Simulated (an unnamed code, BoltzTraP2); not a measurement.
## ZnCdSeS: deformation potentials from strained cells

Wanted: volume and shear deformation potentials of ZnCdSeS, with elastic constants from the same runs. The cell was relaxed beforehand at this level; its volume lies 6.1 % under that of the starting entry.

Main program and level: unnamed code; DFT PBEsol, scalar-relativistic, plane waves, PAW.

### Step 1. The structure

It takes space group P3m1 (No. 156, trigonal). Conventional cell: a = 4.011 Å, b = 4.011 Å, c = 6.722 Å, α = 90.00°, β = 90.00°, γ = 120.00°. Nearest to Zn lie 3 S at 2.41 Å and 1 Se at 2.44 Å. Cd has 1 S at 2.51 Å and 3 Se at 2.57 Å nearest. Nearest to Se lie 1 Zn at 2.44 Å and 3 Cd at 2.57 Å. Nearest to S lie 3 Zn at 2.41 Å and 1 Cd at 2.51 Å. Farther neighbours and most contacts between anions are not listed.

Coordinates:

```cif
data_structure
_symmetry_space_group_name_H-M 'P 1'
_symmetry_Int_Tables_number 1
_cell_length_a 4.0109
_cell_length_b 4.0109
_cell_length_c 6.7222
_cell_angle_alpha 90.000
_cell_angle_beta 90.000
_cell_angle_gamma 120.000
_cell_volume 93.65
loop_
_atom_site_label
_atom_site_type_symbol
_atom_site_fract_x
_atom_site_fract_y
_atom_site_fract_z
_atom_site_occupancy
Zn1 Zn 0.33333 0.66667 0.98936 1
Cd2 Cd 0.00000 0.00000 0.51901 1
Se3 Se 0.33333 0.66667 0.35169 1
S4 S 0.00000 0.00000 0.89193 1
```

### Step 2. Tight relaxation

The runs that follow take small differences, which need a base closer to rest than an ordinary relaxation gives.

Input file input.yaml:

```yaml
crystal:
  lattice:
    - [4.010871083, -2.819e-07, 0.0]
    - [-2.0054352974, 3.4735163901, 0.0]
    - [0.0, 0.0, 6.7221720113]
  atoms:
    - { symbol: Zn, position: [0.3333333333, 0.6666666667, 0.9893637334] }
    - { symbol: Cd, position: [0.0, 0.0, 0.5190095205] }
    - { symbol: Se, position: [0.3333333333, 0.6666666667, 0.3516925404] }
    - { symbol: S, position: [0.0, 0.0, 0.8919342056] }
kpoints:
  mp_grid: { grid: [12, 12, 6] }
hamiltonian:
  xc: pbesol
scf:
  occupations: { method: fixed }
output:
  forces: true
  stress: true
  eigenvalues: true
relax:
  adjacent_minimum: "off"
  f_tol: 0.001
  max_steps: 60
  cell: { stress_tol: 0.01 }
```

Run with:

```sh
$ dft run input.yaml --threads 2 --pin off --max-ram 5120MiB --backend cpu --events-out ev --progress --plain --runs-dir out
```

Numbers of over 12 decimals in the logs are rounded to 6 here.

Log:

```text
Engine: dft, x86_64-unknown-linux-gnu
Pseudopotentials: kind: paw
Pseudopotential: Zn, paw, valence charge 12, recommended cutoff 420 eV (normal), Zn.paw
Pseudopotential: Cd, paw, valence charge 20, recommended cutoff 420 eV (normal), Cd.paw
Pseudopotential: Se, paw, valence charge 16, recommended cutoff 420 eV (normal), Se.paw
[...]
cell:  # Å, volume = 93.6533 Å³
    - [4.010864, -2.818806938692306e-7, 0]
    - [-2.005432, 3.473510, 0]
    - [0, 0, 6.722278]
  atoms:
    - { symbol: Zn, position: [0.333333, 0.666667, 0.989421] }
    - { symbol: Cd, position: [0, -2.775557561562891e-17, 0.519015] }
    - { symbol: Se, position: [0.333333, 0.666667, 0.351669] }
    - { symbol: S, position: [0, -2.7755575615628904e-17, 0.891896] }
[key lines of the parts left out:]
SCF converged after 8 iterations
Free energy (F): -17776.525815 eV
Fermi energy:    7.332745 eV
P = ⅓ Tr σ = 0.0005 GPa (0.005 kbar)
```

Elapsed: 26 s, on 2 threads of Intel Xeon 6975P-C (Granite Rapids), shared host; peak memory 0.61 GiB; 51 s of CPU time.

Little changed from the start: no atom moved by 0.005 Å and no cell edge by 0.1 %.

This step gave:

* free energy: -17776.5258 eV
* pressure: 4.92e-4 GPa
* energy per atom: -4444.1315 eV
* volume per atom: 23.41 Å³
* VBM k: 0, 0, 0
* CBM k: 0, 0, 0
* gap on the ground-state mesh: 0.5936 eV
* direct gap on the ground-state mesh: 0.5936 eV

### Step 3. Effective masses

Central differences along 13 directions give the curvature at each extremum. Two step lengths are used, which the caption names.

Input file input.yaml:

```yaml
crystal:
  lattice:
    - [4.0108638717, -2.819e-07, 0.0]
    - [-2.0054316917, 3.473510145, 0.0]
    - [0.0, 0.0, 6.7222779546]
  atoms:
    - { symbol: Zn, position: [0.3333333333, 0.6666666667, 0.989420726] }
    - { symbol: Cd, position: [0.0, 0.0, 0.5190145799] }
    - { symbol: Se, position: [0.3333333333, 0.6666666667, 0.3516685975] }
    - { symbol: S, position: [0.0, 0.0, 0.8918960966] }
kpoints:
  mp_grid: { grid: [12, 12, 6] }
hamiltonian:
  xc: pbesol
scf:
  occupations: { method: gaussian, width: 0.01 }
  n_extra_bands: 10
output:
  eigenvalues: true
  eigenstates:
    kpoints:
      - [0.0, 0.0, 0.0]
      - [0.00510679, -0.002553395, 0.0]
      - [0.0, 0.00442261, 0.0]
      - [0.0, 0.0, 0.00855907]
      - [0.003611046, 0.001321735, 0.0]
      - [0.003611046, -0.004932781, 0.0]
      - [0.003611046, -0.001805523, 0.006052177]
      - [0.003611046, -0.001805523, -0.006052177]
      [... 98 more points cut here ...]
checkpoint:
  read: start.run
  write: ck
  compress: false
  write_wavefunctions: false
  write_every: 100000
```

Log:

```text
Warning: checkpoint.read: basis.xc_grid differs: saved 2, current 1 (points along each axis for each point of the dense box; where the key is left out runs that use forces, runs that use the stress, dielectric runs by a finite field, finite-displacement phonons, runs of phonons.displacement_patterns under a GGA or a meta-GGA, phonons by method: dfpt, dielectric runs by the response, runs on support functions, runs on [...]
[...]
--- Band table (eV; the first three rows and the last of 100) ---
  k-point 0: bands = [... 23 lower, 5.8121, 6.6882, 7.3327, 7.3327, 7.9263, 9.7841, 12.8409, 12.8409, ... 6 higher]
  k-point 1: bands = [... 23 lower, 5.8383, 6.0465, 7.2947, 7.2947, 8.4541, 9.8649, 12.7940, 12.8676, ... 6 higher]
  k-point 2: bands = [... 23 lower, 5.8948, 5.8948, 7.2148, 7.2148, 9.0342, 10.1304, 12.3717, 12.9355, ... 6 higher]
  k-point 99: bands = [... 23 lower, 3.7148, 4.6441, 5.5320, 5.7215, 10.7912, 10.8785, 12.2448, 12.7585, ... 6 higher]
[key lines of the parts left out:]
SCF converged after 3 iterations
Free energy (F): -17776.525842 eV
Fermi energy:    7.629581 eV
```

Elapsed: 11 s, on 2 threads; peak memory 0.59 GiB; 21 s of CPU time.

This step gave:

| Property | Result |
| --- | --- |
| gap | 0.5936 eV |
| least direct gap at the extrema | 0.5936 eV |

Principal masses from central differences at 0.008 and 0.03 1/Å; none where several bands meet, where no mass tensor could be fitted or where the gap at the point is too small for a parabola. Band extrema:

```csv
band,point,k1,k2,k3,valleys in the zone,degeneracy,E - E_VBM (eV),direct gap there (eV),m1 (m_e),m2 (m_e),m3 (m_e),DOS mass of one valley (m_e),conductivity mass (m_e),non-parabolicity (1/eV)
conduction,Γ,0,0,0,1,1,0.5936,0.5936,0.091,0.091,0.109,0.0967,0.0963,1.3
valence,Γ,0,0,0,1,2,0,0.5936,-,-,-,-,-,-
```

The refined gap is 0.594 eV, within a few meV of the value on the ground-state mesh.

### Step 4. Strained cell: uniform, +0.5 %

Uniform scaling of the cell gives the volume potentials and the stiffness against it.

The cell differs from the one that the last finished run ended in (a 4.011 → 4.031 Å, b 4.011 → 4.031 Å, c 6.722 → 6.756 Å).

Input file input.yaml:

```yaml
crystal:
  lattice:
    - [4.0309181911, -2.833e-07, 0.0]
    - [-2.0154588502, 3.4908776957, 0.0]
    - [0.0, 0.0, 6.7558893443]
  atoms:
    - { symbol: Zn, position: [0.3333333333, 0.6666666667, 0.989420726] }
    - { symbol: Cd, position: [0.0, 0.0, 0.5190145799] }
    - { symbol: Se, position: [0.3333333333, 0.6666666667, 0.3516685975] }
    - { symbol: S, position: [0.0, 0.0, 0.8918960966] }
kpoints:
  mp_grid: { grid: [9, 9, 4] }
hamiltonian:
  xc: pbesol
scf:
  occupations: { method: gaussian, width: 0.01 }
  n_extra_bands: 8
output:
  forces: true
  stress: true
  eigenvalues: true
  eigenstates: { kpoints: [[0.0, 0.0, 0.0], [0.0, 0.0, 0.0]] }
  write_potential: true
  volumetric_format: npy
relax:
  adjacent_minimum: "off"
  f_tol: 0.002
  max_steps: 30
```

Log:

```text
[...]
--- Relaxed structure (4 steps of the walk, 4 accepted, 0 SCFs on fresh bases) ---
  F+E_penalty+E_count = -17776.52143570 eV   max|allowed force component| = 9.959e-4 eV/Å
  atoms:
    - { symbol: Zn, position: [0.333333, 0.666667, 0.989923] }
    - { symbol: Cd, position: [0, -2.7824380723807585e-17, 0.518460] }
    - { symbol: Se, position: [0.333333, 0.666667, 0.352123] }
    - { symbol: S, position: [0, -2.7805520613050626e-17, 0.891493] }
[key lines of the parts left out:]
SCF converged after 4 iterations
Free energy (F): -17776.521436 eV
Fermi energy:    7.396428 eV
P = ⅓ Tr σ = -0.8776 GPa (-8.776 kbar)
```

Elapsed: 12 s, on 2 threads; peak memory 0.52 GiB; 24 s of CPU time.

No atom moved by 0.005 Å in the relaxation.

From the run's Fermi level; bands 1 to 27 are filled. Levels at the listed points:

| k1 | k2 | k3 | band 25 (eV) | band 26 (eV) | band 27 (eV) | band 28 (eV) | band 29 (eV) | band 30 (eV) |
| --- | --- | --- | --- | --- | --- | --- | --- | --- |
| 0 | 0 | 0 | -0.9095 | -0.2825 | -0.2825 | 0.2823 | 2.153 | 5.252 |
| 0 | 0 | 0 | -0.9095 | -0.2825 | -0.2825 | 0.2823 | 2.153 | 5.252 |

The pressure is -0.88 GPa.

### Step 5. Strained cell: uniform, -0.5 %

The same strain reversed: the difference of the two runs gives the linear term.

The cell differs from the one that the last finished run ended in (a 4.031 → 3.991 Å, b 4.031 → 3.991 Å, c 6.756 → 6.689 Å).

Edit input.yaml of step 4 so:

```diff
@@ -2,5 +2,5 @@
   lattice:
-    - [4.0309181911, -2.833e-07, 0.0]
-    - [-2.0154588502, 3.4908776957, 0.0]
-    - [0.0, 0.0, 6.7558893443]
+    - [3.9908095524, -2.805e-07, 0.0]
+    - [-1.9954045333, 3.4561425942, 0.0]
+    - [0.0, 0.0, 6.6886665648]
   atoms:
```

Log:

```text
[...]
Crystal: 4 atoms, lattice volume = 92.255 Å³
Basis set: ecut = 420 eV, 1787 PW (Γ), exchange–correlation on 54×54×90 points (8 copies of the dense FFT grid, shifted against one another)
Bands: 35, of which v1, the nominal top of the filled ones, is band 27 counted from 1 (26 counted from 0)
Symmetry: 6 space group operations
[...]
--- Relaxed structure (4 steps of the walk, 4 accepted, 0 SCFs on fresh bases) ---
  F+E_penalty+E_count = -17776.52129371 eV   max|allowed force component| = 6.862e-4 eV/Å
  atoms:
    - { symbol: Zn, position: [0.333333, 0.666667, 0.988900] }
    - { symbol: Cd, position: [0.0, -2.7755575615628914e-17, 0.519571] }
    - { symbol: Se, position: [0.333333, 0.666667, 0.351202] }
    - { symbol: S, position: [0.0, -2.7755575615628914e-17, 0.892327] }
[key lines of the parts left out:]
SCF converged after 4 iterations
Free energy (F): -17776.521294 eV
Fermi energy:    7.867992 eV
P = ⅓ Tr σ = 0.9405 GPa (9.405 kbar)
```

Run time: 13 s. Hardware: 2 threads; peak memory 0.51 GiB; 25 s of CPU time.

No atom moved by 0.005 Å in the relaxation.

From the run's Fermi level; bands 1 to 27 are filled. Levels at the listed points:

| k1 | k2 | k3 | band 25 (eV) | band 26 (eV) | band 27 (eV) | band 28 (eV) | band 29 (eV) | band 30 (eV) |
| --- | --- | --- | --- | --- | --- | --- | --- | --- |
| 0 | 0 | 0 | -0.9735 | -0.3111 | -0.3111 | 0.311 | 2.156 | 5.169 |
| 0 | 0 | 0 | -0.9735 | -0.3111 | -0.3111 | 0.311 | 2.156 | 5.169 |

The pressure is 0.94 GPa.

### Step 6. Strained cell: along x, +0.5 %

A stretch along x gives the potentials and stresses for that axis.

The cell differs from the one that the last finished run ended in (a 3.991 → 4.031 Å, b 3.991 → 4.016 Å, c 6.689 → 6.722 Å).

Edit input.yaml of step 5 so:

```diff
@@ -2,5 +2,5 @@
   lattice:
-    - [3.9908095524, -2.805e-07, 0.0]
-    - [-1.9954045333, 3.4561425942, 0.0]
-    - [0.0, 0.0, 6.6886665648]
+    - [4.0309181911, -2.819e-07, 0.0]
+    - [-2.0154588502, 3.473510145, 0.0]
+    - [0.0, 0.0, 6.7222779546]
   atoms:
```

Log:

```text
[...]
--- Relaxed structure (4 steps of the walk, 4 accepted, 0 SCFs on fresh bases) ---
  F+E_penalty+E_count = -17776.52474208 eV   max|allowed force component| = 1.824e-3 eV/Å
  atoms:
    - { symbol: Zn, position: [0.332935, 0.665871, 0.989368] }
    - { symbol: Cd, position: [0.000135275, 0.00027055, 0.518600] }
    - { symbol: Se, position: [0.334329, 0.668657, 0.352061] }
    - { symbol: S, position: [-0.000732594, -0.00146519, 0.891971] }
[key lines of the parts left out:]
SCF converged after 5 iterations
Free energy (F): -17776.524742 eV
Fermi energy:    7.554586 eV
P = ⅓ Tr σ = -0.2837 GPa (-2.837 kbar)
```

Wall time 28 s (2 threads); peak memory 0.62 GiB; 54 s of CPU time.

Step by step:

| step | energy less that of the first step (eV) | largest force component (eV/Å) |
| --- | --- | --- |
| 1 | 0.0000 | 0.0398 |
| 2 | -0.0002 | 0.0081 |
| 3 | -0.0002 | 0.0039 |
| 4 | -0.0002 | 0.0018 |

Forces are held to the 2 operations that the run works with; a distortion that breaks them can't arise in this run.

The relaxed structure:

```xyz
4
Lattice="4.0309 0.0000 0.0000 -2.0155 3.4735 0.0000 0.0000 0.0000 6.7223" Properties=species:S:1:pos:R:3 pbc="T T T"
Zn    0.0000    2.3129    6.6508
Cd    0.0000    0.0009    3.4862
Se    0.0000    2.3226    2.3667
S     0.0000   -0.0051    5.9961
```

From the run's Fermi level; bands 1 to 27 are filled. Levels at the listed points:

```csv
k1,k2,k3,band 25 (eV),band 26 (eV),band 27 (eV),band 28 (eV),band 29 (eV),band 30 (eV)
0,0,0,-0.9267,-0.3123,-0.2906,0.2906,2.138,5.189
0,0,0,-0.9267,-0.3123,-0.2906,0.2906,2.138,5.189
```

### Step 7. Strained cell: along x, -0.5 %

The opposite sign, so that central differences cancel the even orders.

The cell differs from the one that the last finished run ended in (a 4.031 → 3.991 Å, b 4.016 → 4.006 Å, γ 120.1 → 119.9°).

Edit input.yaml of step 6 so:

```diff
@@ -2,4 +2,4 @@
   lattice:
-    - [4.0309181911, -2.819e-07, 0.0]
-    - [-2.0154588502, 3.473510145, 0.0]
+    - [3.9908095524, -2.819e-07, 0.0]
+    - [-1.9954045333, 3.473510145, 0.0]
     - [0.0, 0.0, 6.7222779546]
```

Log:

```text
[...]
Crystal: 4 atoms, lattice volume = 93.185 Å³
Basis set: ecut = 420 eV, 1819 PW (Γ), exchange–correlation on 54×54×90 points (8 copies of the dense FFT grid, shifted against one another)
Bands: 35, of which v1, the nominal top of the filled ones, is band 27 counted from 1 (26 counted from 0)
Symmetry: 2 space group operations
[...]
--- Relaxed structure (4 steps of the walk, 4 accepted, 0 SCFs on fresh bases) ---
  F+E_penalty+E_count = -17776.52472338 eV   max|allowed force component| = 1.647e-3 eV/Å
  atoms:
    - { symbol: Zn, position: [0.333715, 0.667429, 0.989494] }
    - { symbol: Cd, position: [-0.000132271, -0.000264542, 0.519428] }
    - { symbol: Se, position: [0.332335, 0.664669, 0.351263] }
    - { symbol: S, position: [0.00074958, 0.00149916, 0.891815] }
[key lines of the parts left out:]
SCF converged after 5 iterations
Free energy (F): -17776.524723 eV
Fermi energy:    7.716551 eV
P = ⅓ Tr σ = 0.2879 GPa (2.879 kbar)
```

It took 27 s on 2 threads; peak memory 0.62 GiB.

The steps of the relaxation:

| step | energy less that of the first step (eV) | largest force component (eV/Å) |
| --- | --- | --- |
| 1 | 0.0000 | 0.0414 |
| 2 | -0.0002 | 0.0089 |
| 3 | -0.0002 | 0.0043 |
| 4 | -0.0002 | 0.0016 |

The run keeps the 2 symmetry operations that it works with, so distortions that break them were not tested.

The relaxed structure:

```
Zn Cd Se S
1.0
     3.99081    0.00000    0.00000
    -1.99540    3.47351    0.00000
     0.00000    0.00000    6.72228
Zn Cd Se S
1 1 1 1
Cartesian
  0.0000 2.3183 6.6517
  0.0000 -0.0009 3.4917
  0.0000 2.3087 2.3613
  0.0000 0.0052 5.9950
```

From the run's Fermi level; bands 1 to 27 are filled. Levels at the listed points:

| k1 | k2 | k3 | band 25 (eV) | band 26 (eV) | band 27 (eV) | band 28 (eV) | band 29 (eV) | band 30 (eV) |
| --- | --- | --- | --- | --- | --- | --- | --- | --- |
| 0 | 0 | 0 | -0.9672 | -0.3139 | -0.2915 | 0.2915 | 2.16 | 5.175 |
| 0 | 0 | 0 | -0.9672 | -0.3139 | -0.2915 | 0.2915 | 2.16 | 5.175 |

First to last step the energy falls by 0.000 eV; the largest move, 0.007 Å, is that of Se3.

### Step 8. Strained cell: along z, +0.5 %

A stretch along z gives the potentials and stresses for that axis.

The cell differs from the one that the last finished run ended in (a 3.991 → 4.011 Å, c 6.722 → 6.756 Å; other edges change by under 0.2 %).

Edit input.yaml of step 7 so:

```diff
@@ -2,5 +2,5 @@
   lattice:
-    - [3.9908095524, -2.819e-07, 0.0]
-    - [-1.9954045333, 3.473510145, 0.0]
-    - [0.0, 0.0, 6.7222779546]
+    - [4.0108638717, -2.819e-07, 0.0]
+    - [-2.0054316917, 3.473510145, 0.0]
+    - [0.0, 0.0, 6.7558893443]
   atoms:
```

Log:

```text
[...]
Crystal: 4 atoms, lattice volume = 94.122 Å³
Basis set: ecut = 420 eV, 1859 PW (Γ), exchange–correlation on 54×54×96 points (8 copies of the dense FFT grid, shifted against one another)
Bands: 35, of which v1, the nominal top of the filled ones, is band 27 counted from 1 (26 counted from 0)
Symmetry: 6 space group operations
[...]
--- Relaxed structure (6 steps of the walk, 6 accepted, 0 SCFs on fresh bases) ---
  F+E_penalty+E_count = -17776.52447589 eV   max|allowed force component| = 6.496e-4 eV/Å
  atoms:
    - { symbol: Zn, position: [0.333333, 0.666667, 0.990012] }
    - { symbol: Cd, position: [0, -2.7744982353896993e-17, 0.519309] }
    - { symbol: Se, position: [0.333333, 0.666667, 0.351370] }
    - { symbol: S, position: [0, -2.7776719068452113e-17, 0.891309] }
[key lines of the parts left out:]
SCF converged after 3 iterations
Free energy (F): -17776.524476 eV
Fermi energy:    7.556158 eV
P = ⅓ Tr σ = -0.3333 GPa (-3.333 kbar)
```

The job ended after 18 s (2 threads; peak memory 0.52 GiB).

From the run's Fermi level; bands 1 to 27 are filled. Levels at the listed points:

| k1 | k2 | k3 | band 25 (eV) | band 26 (eV) | band 27 (eV) | band 28 (eV) | band 29 (eV) | band 30 (eV) |
| --- | --- | --- | --- | --- | --- | --- | --- | --- |
| 0 | 0 | 0 | -0.9497 | -0.283 | -0.283 | 0.2829 | 2.175 | 5.238 |
| 0 | 0 | 0 | -0.9497 | -0.283 | -0.283 | 0.2829 | 2.175 | 5.238 |

(Part 1 of 2 ends here.)

[Launcher and loader lines and one remark on files are left out of these logs.]

[Logs are printed without paths, hosts, clocks, repeated set-up lines and the standing remarks that a program may print on its own settings, such as how far it seeks lower states.]

[Hosts, paths, dates, database ids (printed as entryN), source tags and the programs' standing remarks are cut or masked in the printed files.]
